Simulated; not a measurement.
**V_B-Se_P (−1) in a 54-atom cell of BP (F-43m)**

Aim: the structure, spin and electronic states of V_B-Se_P in BP (F-43m) with charge −1. The model is a cell of 54 host atoms with 1 site emptied and Se put on another atom's site.

Main program and level: unnamed code; plane-wave PAW DFT, r2SCAN; relaxation and single points of a defect supercell at fixed charge in a uniform background.

## 1. The starting structure

The cell holds 53 atoms: 26 B, 26 P and 1 Se. Its edges and angles: a = 9.623 Å, b = 9.623 Å, c = 9.623 Å, α = 60.0°, β = 60.0°, γ = 60.0°. It derives from BP (space group F-43m). Nearest the centre at fractional (0.625, 0.292, 0.625): Se22 at 0.98 Å, P24 at 2.47 Å, P40 at 2.47 Å, P28 at 2.47 Å, B41 at 2.47 Å, B45 at 2.47 Å, B29 at 2.47 Å, B5 at 3.35 Å. The cell carries charge −1.

The host's dielectric constants go in as inputs: 9.31 for the electrons alone, 9.42 with the ions, computed on the host (DFPT, PBEsol, on the r2SCAN cell), and a cell off the functional's own equilibrium shifts the ionic part.

The cell's shortest repeat is 9.6 Å.

The run is spin-polarised, with the moment locked to 1 μB.

## 2. Relaxation, r2SCAN

Random displacements of about 0.05 Å break the site symmetry at the start, so that the relaxation can reach a distorted minimum if there is one. Forces are taken on a 2×2×2 shifted mesh. The cell holds 1 electron more than the neutral one, with a uniform background that keeps it neutral on the whole. The electron count is odd, so at least one spin is unpaired; this run locks the moment at 1 μB.

Contents of qm1_M1.relax/input.yaml:

```yaml
crystal:
  lattice:
    - [0.0, 6.80455623, 6.80455623]
    - [6.80455623, 0.0, 6.80455623]
    - [6.80455623, 6.80455623, 0.0]
  atoms:
    - { symbol: B, position: [0.0, 0.0, 0.0] }
    - { symbol: P, position: [0.25, 0.25, 0.25] }
    - { symbol: B, position: [0.0, 0.0, 0.33333333] }
    - { symbol: P, position: [0.25, 0.25, 0.58333333] }
    - { symbol: B, position: [0.0, 0.0, 0.66666667] }
    - { symbol: P, position: [0.25, 0.25, 0.91666667] }
    - { symbol: B, position: [0.0, 0.33333333, 0.0] }
    - { symbol: P, position: [0.25, 0.58333333, 0.25] }
    - { symbol: B, position: [0.0, 0.33333333, 0.33333333] }
    - { symbol: P, position: [0.25, 0.58333333, 0.58333333] }
    - { symbol: B, position: [0.0, 0.33333333, 0.66666667] }
    - { symbol: P, position: [0.25, 0.58333333, 0.91666667] }
    - { symbol: B, position: [0.0, 0.66666667, 0.0] }
    - { symbol: P, position: [0.25, 0.91666667, 0.25] }
    - { symbol: B, position: [0.0, 0.66666667, 0.33333333] }
    - { symbol: P, position: [0.25, 0.91666667, 0.58333333] }
    - { symbol: B, position: [0.0, 0.66666667, 0.66666667] }
    - { symbol: P, position: [0.25, 0.91666667, 0.91666667] }
    - { symbol: B, position: [0.33333333, 0.0, 0.0] }
    - { symbol: P, position: [0.58333333, 0.25, 0.25] }
    - { symbol: B, position: [0.33333333, 0.0, 0.33333333] }
    - { symbol: Se, position: [0.58333333, 0.25, 0.58333333] }
    - { symbol: B, position: [0.33333333, 0.0, 0.66666667] }
    - { symbol: P, position: [0.58333333, 0.25, 0.91666667] }
    - { symbol: B, position: [0.33333333, 0.33333333, 0.0] }
    - { symbol: P, position: [0.58333333, 0.58333333, 0.25] }
    - { symbol: B, position: [0.33333333, 0.33333333, 0.33333333] }
    - { symbol: P, position: [0.58333333, 0.58333333, 0.58333333] }
    - { symbol: B, position: [0.33333333, 0.33333333, 0.66666667] }
    - { symbol: P, position: [0.58333333, 0.58333333, 0.91666667] }
    - { symbol: B, position: [0.33333333, 0.66666667, 0.0] }
    - { symbol: P, position: [0.58333333, 0.91666667, 0.25] }
    - { symbol: B, position: [0.33333333, 0.66666667, 0.33333333] }
    - { symbol: P, position: [0.58333333, 0.91666667, 0.58333333] }
    - { symbol: B, position: [0.33333333, 0.66666667, 0.66666667] }
    - { symbol: P, position: [0.58333333, 0.91666667, 0.91666667] }
    - { symbol: B, position: [0.66666667, 0.0, 0.0] }
    - { symbol: P, position: [0.91666667, 0.25, 0.25] }
    - { symbol: B, position: [0.66666667, 0.0, 0.33333333] }
    - { symbol: P, position: [0.91666667, 0.25, 0.58333333] }
    - { symbol: B, position: [0.66666667, 0.0, 0.66666667] }
    - { symbol: P, position: [0.91666667, 0.25, 0.91666667] }
    - { symbol: B, position: [0.66666667, 0.33333333, 0.0] }
    - { symbol: P, position: [0.91666667, 0.58333333, 0.25] }
    - { symbol: B, position: [0.66666667, 0.33333333, 0.33333333] }
    - { symbol: P, position: [0.91666667, 0.58333333, 0.58333333] }
    - { symbol: P, position: [0.91666667, 0.58333333, 0.91666667] }
    - { symbol: B, position: [0.66666667, 0.66666667, 0.0] }
    - { symbol: P, position: [0.91666667, 0.91666667, 0.25] }
    - { symbol: B, position: [0.66666667, 0.66666667, 0.33333333] }
    - { symbol: P, position: [0.91666667, 0.91666667, 0.58333333] }
    - { symbol: B, position: [0.66666667, 0.66666667, 0.66666667] }
    - { symbol: P, position: [0.91666667, 0.91666667, 0.91666667] }
  host:
    repeats: [3, 3, 3]
    atoms:
      - { symbol: B, position: [0.0, 0.0, 0.0] }
      - { symbol: P, position: [0.75, 0.75, 0.75] }
total_charge: -1
basis:
  ecutwfc: 500
  xc_grid: 2
hamiltonian:
  xc: r2scan
  pseudopotentials: { kind: paw, paw: { folder: soft_1 } }
kpoints:
  mp_grid: { grid: [2, 2, 2], shift: [0.5, 0.5, 0.5] }
magnetization:
  spin_polarized: true
  initial_magnetization: 1
  spin_locking: { lock_magnetization: hard }
scf:
  occupations: { method: fixed }
  max_iter: 80
output:
  forces: true
  charged_corrections:
    epsilon: 9.31
    static_epsilon: 9.42
    defect_position: [0.625, 0.291667, 0.625]
relax:
  f_tol: 0.02
  max_steps: 80
  random_displacement: { amplitude: 0.05, seed: 3710 }
checkpoint:
  write: "../qm1_M1.relax.run"
  compress: false
  write_wavefunctions: true
  write_every: 100000
```

Started as:

```console
> dft run input.yaml --threads 4 --pin off --max-ram 7536MiB --backend cpu --events-out ev --progress --plain --runs-dir out
```

Numbers of over 12 decimals in the logs are rounded to 6 here.

What it wrote:

```text
[... repeated set-up lines and file paths are left out, and long positions are rounded to six places ...]
Warning: This run holds its total moment fixed (magnetization.spin_locking.lock_magnetization: hard) and mixes its density by anderson or broyden (scf.mixing.algorithm, typed or taken by auto). [...]
Engine: dft, aarch64-unknown-linux-gnu
Pseudopotentials: kind: paw
Pseudopotential: B, paw, valence charge 3, recommended cutoff 500 eV (meta_gga), soft_1/B.paw
Pseudopotential: P, paw, valence charge 5, recommended cutoff 500 eV (meta_gga), soft_1/P.paw
Pseudopotential: Se, paw, valence charge 16, recommended cutoff 500 eV (meta_gga), soft_1/Se.paw
Functional definition: r2SCAN
  parameter k0 = 0.174
  parameter k1 = 0.065
  parameter a1 = 4.9479
  exchange = r2scan_x(k0 = k0, k1 = k1, a1 = a1)
  correlation = r2scan_c
Crystal: 53 atoms, lattice volume = 630.129 Å³
Basis set: ecut = 500 eV, 16049 PW (Γ), exchange–correlation on 144×144×144 points (8 copies of the dense FFT grid, shifted against one another)
Bands: 166, of which v1, the nominal top of the filled ones, is band 113 counted from 1 (112 counted from 0)
Symmetry: 1 space group operations
k-points: 4 of 8 (time reversal used)
Non-local potential: B, projectors of the file, l = 0: 2, l = 1: 2, l = 2: 1
Non-local potential: P, projectors of the file, l = 0: 2, l = 1: 2, l = 2: 1
Non-local potential: Se, projectors of the file, l = 0: 2, l = 1: 2, l = 2: 3, l = 3: 1
PAW form: soft (Blöchl's): semilocal exchange-correlation on the pseudo side does not see the compensation charge
PAW frozen core: B, regenerated for the run's functional (the file was generated under x = pbe(κ = 0.804, μ = 0.219515), c = pbe(β = 0.066725))
PAW frozen core: P, regenerated for the run's functional (the file was generated under x = pbe(κ = 0.804, μ = 0.219515), c = pbe(β = 0.066725))
PAW frozen core: Se, regenerated for the run's functional (the file was generated under x = pbe(κ = 0.804, μ = 0.219515), c = pbe(β = 0.066725))
PAW one-centre angular grid: B, 302 points (default); XC on 223 of its mesh's 2233 points in the sphere
PAW one-centre angular grid: P, 302 points (default); XC on 160 Gauss nodes
PAW one-centre angular grid: Se, 590 points (default); XC on 160 Gauss nodes
Initial density: superposition of atomic densities (chi_scale 0.1, normalization cell, long waves kept (reshape's long-wave potential 0.22 eV rms))
Starting moments: Σ|m| = 1 μB on 53 of 53 sites
Initial wavefunctions: pseudopotential atomic-orbital guess
Functional: x = r2scan, c = r2scan; τ floored in thin density (d = 2e-4 eV/Å³)
SCF iter   1: F=—  HF=-29309.665750 eV  |F-HF|=—  |Δ(HF+E_count)|=         —  Δρ=4.32e-2 (↑4.25e-2 ↓4.32e-2)  dr2=6.10e1  dr2_τ=1.42e0  dr2_m=3.98e-2  M=1.000 μB ∫|m|=1.007 μB  β_m=1.20  ethr=3.10e-3  ⟨swp⟩=5.9  Hψ=4736  notcnv=0  defer=391
preconditioner: auto → Resta (q_TF=auto, 2.298 Å⁻¹)  ε∞=4.5  [insulator: Δε(μ)=0.055 eV  Ē_g=11.623 eV  n_scr=136 (ndim 8)  ℏωp=21.7 eV  f_vac=0.000  ε∞_Penn≈4.5]
spin=Collinear: Resta preconditioning applied to the charge; magnetization (m = ρ↑ − ρ↓) channel mixes plain (no charge-response kernel on spin).
SCF iter   2: F=—  HF=-29301.513071 eV  |F-HF|=—  |Δ(HF+E_count)|=    8.15e0  Δρ=2.94e-2 (↑2.94e-2 ↓2.92e-2)  dr2=2.41e1  dr2_τ=4.76e-2  dr2_m=3.99e-2  M=1.000 μB ∫|m|=1.055 μB  β_m=1.20  ethr=3.10e-3  ⟨swp⟩=3.0  Hψ=2306  notcnv=0  defer=403  κ⁻¹=1.0e0(r=1)
SCF iter   3: F=—  HF=-29297.649868 eV  |F-HF|=—  |Δ(HF+E_count)|=    3.86e0  Δρ=1.25e-2 (↑1.23e-2 ↓1.25e-2)  dr2=3.44e0  dr2_τ=1.35e-2  dr2_m=4.15e-2  M=1.000 μB ∫|m|=1.288 μB  β_m=1.20  ethr=3.10e-3  ⟨swp⟩=3.1  Hψ=2178  notcnv=0  defer=403  κ⁻¹=8.7e-2(r=2)
SCF iter   4: F=—  HF=-29297.508255 eV  |F-HF|=—  |Δ(HF+E_count)|=   1.42e-1  Δρ=5.69e-3 (↑5.67e-3 ↓5.69e-3)  dr2=8.13e-1  dr2_τ=2.50e-3  dr2_m=1.75e-3  M=1.000 μB ∫|m|=1.163 μB  β_m=1.20  ethr=1.53e-3  ⟨swp⟩=3.4  Hψ=1959  notcnv=0  defer=405  κ⁻¹=1.1e-2(r=3)
SCF iter   5: F=—  HF=-29297.481014 eV  |F-HF|=—  |Δ(HF+E_count)|=   2.72e-2  Δρ=1.95e-3 (↑1.95e-3 ↓1.89e-3)  dr2=9.15e-2  dr2_τ=4.37e-4  dr2_m=2.22e-3  M=1.000 μB ∫|m|=1.087 μB  β_m=1.20  ethr=3.61e-4  ⟨swp⟩=2.8  Hψ=2089  notcnv=0  defer=410  κ⁻¹=3.2e-3(r=4)
SCF iter   6: F=—  HF=-29297.495427 eV  |F-HF|=—  |Δ(HF+E_count)|=   1.44e-2  Δρ=8.43e-4 (↑7.69e-4 ↓8.43e-4)  dr2=1.06e-2  dr2_τ=2.07e-4  dr2_m=3.32e-4  M=1.000 μB ∫|m|=1.096 μB  β_m=1.20  ethr=4.07e-5  ⟨swp⟩=2.9  Hψ=1845  notcnv=0  defer=412  κ⁻¹=3.3e-4(r=5)
SCF iter   7: F=—  HF=-29297.498053 eV  |F-HF|=—  |Δ(HF+E_count)|=   2.63e-3  Δρ=5.52e-4 (↑5.41e-4 ↓5.52e-4)  dr2=5.23e-3  dr2_τ=9.23e-5  dr2_m=2.55e-5  M=1.000 μB ∫|m|=1.109 μB  β_m=1.20  ethr=4.69e-6  ⟨swp⟩=2.8  Hψ=1881  notcnv=0  defer=412  κ⁻¹=5.4e-5(r=6)
SCF iter   8: F=—  HF=-29297.499169 eV  |F-HF|=—  |Δ(HF+E_count)|=   1.12e-3  Δρ=2.21e-4 (↑2.21e-4 ↓2.02e-4)  dr2=6.71e-4  dr2_τ=1.12e-5  dr2_m=2.25e-5  M=1.000 μB ∫|m|=1.112 μB  β_m=1.20  ethr=2.33e-6  ⟨swp⟩=2.5  Hψ=2205  notcnv=0  defer=412  κ⁻¹=1.7e-5(r=7)
SCF iter   9: F=—  HF=-29297.499588 eV  |F-HF|=—  |Δ(HF+E_count)|=   4.18e-4  Δρ=1.31e-4 (↑9.18e-5 ↓1.31e-4)  dr2=2.91e-4  dr2_τ=2.17e-6  dr2_m=2.12e-5  M=1.000 μB ∫|m|=1.109 μB  β_m=1.20  ethr=2.98e-7  ⟨swp⟩=2.5  Hψ=1827  notcnv=0  defer=412  κ⁻¹=4.1e-6(r=8)
SCF iter  10: F=—  HF=-29297.499638 eV  |F-HF|=—  |Δ(HF+E_count)|=   5.08e-5  Δρ=1.06e-4 (↑7.42e-5 ↓1.06e-4)  dr2=2.05e-4  dr2_τ=1.24e-6  dr2_m=9.37e-6  M=1.000 μB ∫|m|=1.110 μB  β_m=1.20  ethr=1.29e-7  ⟨swp⟩=2.5  Hψ=1676  notcnv=0  defer=412  κ⁻¹=8.5e-7(r=8)
SCF iter  11: F=—  HF=-29297.499667 eV  |F-HF|=—  |Δ(HF+E_count)|=   2.82e-5  Δρ=3.71e-5 (↑3.50e-5 ↓3.71e-5)  dr2=1.73e-5  dr2_τ=2.01e-7  dr2_m=1.80e-6  M=1.000 μB ∫|m|=1.110 μB  β_m=1.20  ethr=9.12e-8  ⟨swp⟩=3.1  Hψ=1818  notcnv=0  defer=412  κ⁻¹=2.5e-6(r=8)
SCF iter  12: F=—  HF=-29297.499677 eV  |F-HF|=—  |Δ(HF+E_count)|=   1.09e-5  Δρ=2.58e-5 (↑1.52e-5 ↓2.58e-5)  dr2=1.23e-5  dr2_τ=8.37e-8  dr2_m=1.03e-6  M=1.000 μB ∫|m|=1.109 μB  β_m=1.20  ethr=4.44e-9  ⟨swp⟩=5.0  Hψ=3790  notcnv=0  κ⁻¹=5.9e-6(r=8)
SCF iter  13: F=—  HF=-29297.499680 eV  |F-HF|=—  |Δ(HF+E_count)|=   2.11e-6  Δρ=8.94e-6 (↑7.04e-6 ↓8.94e-6)  dr2=1.53e-6  dr2_τ=1.32e-8  dr2_m=7.72e-8  M=1.000 μB ∫|m|=1.108 μB  β_m=1.20  ethr=4.44e-9  ⟨swp⟩=5.4  Hψ=3739  notcnv=0  κ⁻¹=9.6e-6(r=8)
SCF iter  14: F=-29297.499680 eV  HF=-29297.499680 eV  |F-HF|=1.34e-7  |Δ(HF+E_count)|=   1.33e-7  Δρ=3.40e-6 (↑3.40e-6 ↓3.37e-6)  dr2=2.42e-7  dr2_τ=4.45e-9  dr2_m=5.78e-9  M=1.000 μB ∫|m|=1.109 μB  ethr=6.78e-10  ⟨swp⟩=4.5  Hψ=3165  notcnv=0
SCF 1 converged in 14 iterations: F = -29297.499680 eV  dr2 = 2.42e-7
[...]
SCF iter   6: F=—  HF=-29299.106693 eV  |F-HF|=—  |Δ(HF+E_count)|=   2.06e-4  Δρ=8.54e-6 (↑8.54e-6 ↓8.30e-6)  dr2=1.22e-6  dr2_τ=5.59e-9  dr2_m=3.52e-8  M=1.000 μB ∫|m|=1.098 μB  β_m=1.20  ethr=1.28e-8  ⟨swp⟩=3.0  Hψ=1836  notcnv=0  defer=361  κ⁻¹=2.4e-4(r=5)
SCF iter   7: F=—  HF=-29299.106694 eV  |F-HF|=—  |Δ(HF+E_count)|=   4.37e-7  Δρ=5.46e-6 (↑3.96e-6 ↓5.46e-6)  dr2=5.35e-7  dr2_τ=1.95e-9  dr2_m=2.42e-8  M=1.000 μB ∫|m|=1.098 μB  β_m=1.20  ethr=5.43e-10  ⟨swp⟩=2.8  Hψ=1839  notcnv=0  defer=361  κ⁻¹=6.8e-5(r=6)
SCF iter   8: F=—  HF=-29299.106694 eV  |F-HF|=—  |Δ(HF+E_count)|=   2.12e-7  Δρ=2.54e-6 (↑1.80e-6 ↓2.54e-6)  dr2=1.14e-7  dr2_τ=7.35e-10  dr2_m=8.18e-9  M=1.000 μB ∫|m|=1.098 μB  β_m=1.20  ethr=2.38e-10  ⟨swp⟩=3.0  Hψ=1774  notcnv=0  defer=361  κ⁻¹=2.2e-5(r=7)
SCF iter   9: F=—  HF=-29299.106694 eV  |F-HF|=—  |Δ(HF+E_count)|=   6.23e-8  Δρ=1.23e-6 (↑7.52e-7 ↓1.23e-6)  dr2=2.98e-8  dr2_τ=1.75e-10  dr2_m=1.43e-9  M=1.000 μB ∫|m|=1.098 μB  β_m=1.20  ethr=4.44e-11  ⟨swp⟩=5.0  Hψ=3574  notcnv=0  κ⁻¹=3.0e-6(r=8)
SCF iter  10: F=—  HF=-29299.106694 eV  |F-HF|=—  |Δ(HF+E_count)|=   9.36e-9  Δρ=6.11e-7 (↑4.78e-7 ↓6.11e-7)  dr2=7.09e-9  dr2_τ=5.26e-11  dr2_m=3.22e-10  M=1.000 μB ∫|m|=1.098 μB  β_m=1.20  ethr=1.32e-11  ⟨swp⟩=4.4  Hψ=3033  notcnv=0  κ⁻¹=1.1e-6(r=8)
SCF iter  11: F=-29299.106694 eV  HF=-29299.106694 eV  |F-HF|=2.76e-10  |Δ(HF+E_count)|=   5.44e-9  Δρ=1.77e-7 (↑1.77e-7 ↓1.73e-7)  dr2=5.08e-10  dr2_τ=3.20e-12  dr2_m=3.30e-11  M=1.000 μB ∫|m|=1.098 μB  ethr=3.15e-12  ⟨swp⟩=4.1  Hψ=3000  notcnv=0
SCF 11 converged in 11 iterations: F = -29299.106694 eV  dr2 = 5.08e-10
relax step  11: F+E_penalty+E_count = -29299.10669384 eV  Δ(F+E_penalty+E_count) = -1.509e-5 eV  max|allowed force component| = 9.366e-3 eV/Å  Δτ_max = 0.0026 Å  (11 SCF iters, accepted)
NSCF: frozen V_eff on 4 k-points
the band table was solved once a step of the walk had ended and its energy, with any forces and stress, was formed, with the checks that follow a solve (7950 applications of the Hamiltonian). They found nothing against the state; [...]
iter 1 solved again at ethr=1.00e-12 eV; its pass at ethr=3.10e-3 eV (dr2=4.97e-10 eV) is discarded
SCF iter   1: F=—  HF=-29299.106694 eV  |F-HF|=—  |Δ(HF+E_count)|=         —  Δρ=1.77e-7 (↑1.77e-7 ↓1.74e-7)  dr2=5.04e-10  dr2_τ=3.22e-12  dr2_m=3.41e-11  M=1.000 μB ∫|m|=1.098 μB  β_m=1.20  ethr=1.00e-12  ⟨swp⟩=2.5  Hψ=4439  notcnv=0
SCF iter   2: F=-29299.106694 eV  HF=-29299.106694 eV  |F-HF|=6.55e-11  |Δ(HF+E_count)|=  2.33e-10  Δρ=1.41e-7 (↑1.21e-7 ↓1.41e-7)  dr2=4.24e-10  dr2_τ=1.31e-12  dr2_m=6.19e-12  M=1.000 μB ∫|m|=1.098 μB  ethr=1.00e-12  ⟨swp⟩=2.0  Hψ=1791  notcnv=0
SCF 12 converged in 2 iterations: F = -29299.106694 eV  dr2 = 4.24e-10
NSCF: frozen V_eff on 4 k-points
the band table was solved once a step of the walk had ended and its energy, with any forces and stress, was formed, with the checks that follow a solve (4954 applications of the Hamiltonian). They found nothing against the state; [...]
SCF converged after 2 iterations
Stability not checked: this state was not tested for a lower state beside it, because the mixer in use, unlike msr1, does not test its closes by its own steps (another_mixer; see scf.mixing.algorithm and scf.lower_state_search)
Magnetization: 1.0000 μB (113.0000 up, 112.0000 down)
Absolute magnetization: 1.1002 μB (∫|ρ↑−ρ↓|, with the PAW one-centre terms)
Spin contamination: 0.0062 ħ² per cell (⟨S²⟩ above its minimum at these occupations)
Per-site moments (μB) at R_I (Å): [(-4.3363225089576004e-5, 0.810610), (0.015065, 0.806594), (0.00028106, 0.810781), [... 50 left out ...]
Free energy (F): -29299.106694 eV
Harris-Foulkes:  -29299.106694 eV  (|F-HF|=6.55e-11)
Internal energy: -29299.106694 eV  (E = F + TS)
E sigma→0 (E₀):  -29299.106694 eV
Fermi energy:    10.262990 (↑ 9.938518, ↓ 10.262990) eV
--- Per-component energies (eV) ---
  E_band       = 112.376316
  E_kinetic    = 3264.718425
  E_local      = -4848.311530  (includes V_loc(G=0)·N_el)
  E_nonlocal   = 661.333857
  E_hartree    = 2156.218193
  E_xc         = -2729.963420
  E_vxc        = -2945.315157  (∫ρ·V_xc dr)
  E_paw        = -18928.931815  (= ΣΔE_a)
  E_vpaw       = -466.661906  (= ΣTr[D̂ρ^β])
  E_aug_tail   = 0.000000  (compensation charges beyond the density's cutoff)
  E_vtau       = 134.176245  (kinetic-family band-sum trace: ∫τ·v_τ [+ j·A + Jᵃ·Aᵃ] dr)
  E_ewald      = -8869.564249
  E_core_change = -4.606156  (= ΣΔE_core)
  E_smearing   = -0.000000  (= −TS)
  E_closure    = 0.000000  (closes the sum)
  E_deformation_potential = -16.155697  (in the stress; not in F)
  Σ components = -29299.106694   (vs F -29299.106694, Δ=0.00e0)
--- Forces (eV/Å), atoms counted from 1 ---
  atom   1  B     -0.00065005     0.00062904     0.00009965
  atom   2  P      0.00078939    -0.00101726    -0.00001003
  [... 2 atoms left out ...]
  atom   5  B      0.00239836    -0.00273175    -0.00426695
  [... 16 atoms left out ...]
  atom  22  Se     0.00256419    -0.00054936    -0.00084420
  [... 1 atom left out ...]
  atom  24  P     -0.00279764     0.00424623    -0.00497215
  [... 3 atoms left out ...]
  atom  28  P     -0.00202864    -0.00858293     0.00930731
  atom  29  B     -0.00143384     0.00088864     0.00160874
  [... 7 atoms left out ...]
  atom  37  B      0.00476155     0.00092392    -0.00192330
  [... 2 atoms left out ...]
  atom  40  P      0.00441455    -0.00132826     0.00257434
  atom  41  B     -0.00071989    -0.00315562    -0.00035435
  [... 3 atoms left out ...]
  atom  45  B      0.00145859    -0.00019328    -0.00367674
  [... 5 atoms left out ...]
  atom  51  P     -0.00035067     0.00032123     0.00015912
  [... 2 atoms left out ...]
  max |Σ_I F_I| component: 5.28e-3 eV/Å
--- Charged-cell corrections in eV (Makov–Payne, q = -1.000 e, ε = 9.420) ---
  F (periodic)     = -29299.106694  (uncorrected; the corrections below are reported, never added to it)
  E_corr1          = +0.257494  (monopole, q²α_M/2εL)
  F Makov-Payne    = -29298.849200  (F + E_corr1; no measured alignment; for a localised charge, not one spread in a band: unchecked)
  no potential alignment in this run, which stands beside a crystal: run the host's input off dft write-host-input, and read the two finished runs by dft place-levels (neither reads a slab, a wire or a sheet, whose cell leaves a vacuum)
--- Band table (eV; the first three rows and the last of 8) ---
  k-point 0 ↑: bands = ["-40.0188", "-40.0184", "-39.9284", "-39.9265", [... 158 left out ...] "15.2871", "15.4690", "15.7311", "15.7368"]
  k-point 1 ↑: bands = ["-40.0188", "-40.0184", "-39.9284", "-39.9265", [... 158 left out ...] "15.5162", "15.6242", "15.7014", "15.7279"]
  [... further k-points left out ...]
--- Relaxed structure (11 steps of the walk, 11 accepted, 0 SCFs on fresh bases) ---
  F+E_penalty+E_count = -29299.10669384 eV   max|allowed force component| = 9.366e-3 eV/Å
  atoms:
    - { symbol: B, position: [0.000158, 0.000264, -0.001170] }
    - { symbol: P, position: [0.249950, 0.250379, 0.248354] }
    [... 2 atoms left out ...]
    - { symbol: B, position: [0.001348, 0.001759, 0.664686] }
    [... 16 atoms left out ...]
    - { symbol: Se, position: [0.589812, 0.255420, 0.587895] }
    [... 1 atom left out ...]
    - { symbol: P, position: [0.584719, 0.252822, 0.913689] }
    [... 3 atoms left out ...]
    - { symbol: P, position: [0.584354, 0.581012, 0.585582] }
    - { symbol: B, position: [0.327580, 0.334168, 0.666684] }
    [... 7 atoms left out ...]
    - { symbol: B, position: [0.666713, 0.003085, -0.002138] }
    [... 2 atoms left out ...]
    - { symbol: P, position: [0.915402, 0.250690, 0.583783] }
    - { symbol: B, position: [0.668424, -0.006515, 0.666724] }
    [... 3 atoms left out ...]
    - { symbol: B, position: [0.668441, 0.334204, 0.326011] }
    [... 5 atoms left out ...]
    - { symbol: P, position: [0.918113, 0.916333, 0.582757] }
    [... 2 atoms left out ...]
```

Wall time 13 min (4 threads of Arm Neoverse V1, shared host); peak memory 3.7 GiB.

[end of part 1 of 2]

[Logs are printed without paths, hosts, clocks, repeated set-up lines and the standing remarks that a program may print on its own settings, such as how far it seeks lower states.]

[Hosts, paths, dates, database ids (printed as entryN), source tags and the programs' standing remarks are cut or masked in the printed files.]

[A defect's name tells the site on which it was built; relaxed atoms can leave that site.]

[For some hosts the program warned that the k-mesh of the response run may be too coarse for force constants and the static dielectric constant; such warnings are not shown here.]
